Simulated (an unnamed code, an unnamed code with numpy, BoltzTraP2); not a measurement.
# Bi2Te3 (Tellurobismuthite): |S| of electrons against n = N_ionised, fitted and tested on a withheld row

System: Bi2Te3 (Tellurobismuthite), 2 Bi and 3 Te in the cell, space group R-3m. Cell as run: a = 10.476, b = 10.476, c = 10.476 Å, angles 24.2, 24.2, 24.2°, 5 atoms. From the study “What limits the mobility in Bi2Te3 (Tellurobismuthite)”.

Method: DFT PBE, scalar-relativistic, plane waves, PAW (unnamed code). Settings shared by all rows: cutoff 420 eV. The relaxation-time mobilities include in-scattering, computed again from the inputs after a first pass without it. Two models stand side by side: the polaron model dresses the carrier and counts polar modes alone, while the relaxation-time model keeps the bare mass and adds acoustic and impurity scattering, so their mobilities need not agree. Hellwarth's formula also reads low where kT is well under the phonon energy, by about 3kT/2ħω. These are closed-form models on parabolic, isotropic bands, good for trends.

Parabolic valleys; elastic rates added, polar scattering with in-scattering (Rode's ladder).

Computed values, one withheld:

```csv
n = N_ionised (cm⁻³),|S| of electrons (μV/K)
1.000e15,798
1.000e16,?
1.000e17,404
1.000e18,217
1.000e19,69
1.000e20,14
```

What |S| of electrons should the row at n = N_ionised = 1.000e16 cm⁻³ hold? Fit a suitable law to the other rows.

**Law.** For a non-degenerate semiconductor the Seebeck coefficient moves by (k/e) ln 10 = 198 μV/K for each decade of carriers, a straight line in log10 n. Only rows with |S| over 200 μV/K (a picked bound, near the onset of degeneracy) and past any maximum of |S| are used. In symbols, S = c0 + c1 log10 n, with |S| of electrons in μV/K.

**Fit.** Least squares on 3 rows: the means are 16.6667 for log10 n and 473 for the value; the sums about the means are Sxx = 4.66667 and Sxy = -906. So c1 = Sxy/Sxx = -194.14 and c0 = 473 − c1 × 16.6667 = 3708.71.

```csv
n = N_ionised (cm⁻³),log10 n,computed,fit,computed − fit
1.000e15,15,798,796.6,1.4
1.000e17,17,404,408.3,-4.3
1.000e18,18,217,214.2,2.8
```

The slope is -194 μV/K a decade, 98 % of the non-degenerate 198.

**Prediction.** At n = N_ionised = 1.000e16 cm⁻³, log10 n = 16, so the law predicts 602.5 μV/K. The computed value is 600 μV/K, 2.5 below the prediction (0.4 % of it). The row lies between fitted rows, so this is an interpolation.

Measured cost of this study's runs, whether or not they are used above (PBE, Bi2Te3, 5 atoms), all on 4 threads of Arm Neoverse V2, shared host:

| program | run | k-mesh | cutoff | dense mesh | runs | wall time |
| --- | --- | --- | --- | --- | --- | --- |
| unnamed code | SCF | 6×6×6 | 420 eV | – | 1 | 3.1 s |
| unnamed code | relaxation of atoms | 9×9×9 | 420 eV | – | 1 | 31 s |
| unnamed code | SCF, dense-mesh levels and bands, from a saved state | 9×9×9 | 420 eV | 12×12×12 | 1 | 25 s |
| unnamed code | SCF and states at listed k-points, from a saved state | 9×9×9 | 420 eV | – | 3 | 11 to 29 s each |
| BoltzTraP2 | BoltzTraP2 interpolation and integration | – | – | 12×12×12 | 1 | 4.4 s |
| unnamed code | relaxation of atoms and states at listed k-points | 9×9×9 | 420 eV | – | 6 | 35 to 82 s each |
| unnamed code | DFPT phonons | 9×9×9 | 420 eV | – | 1 | 17 min |

[Launcher and loader lines and one remark on files are left out of these logs.]

[Logs are printed without paths, hosts, clocks, repeated set-up lines and the standing remarks that a program may print on its own settings, such as how far it seeks lower states.]

[Hosts, paths, dates, database ids (printed as entryN), source tags and the programs' standing remarks are cut or masked in the printed files.]
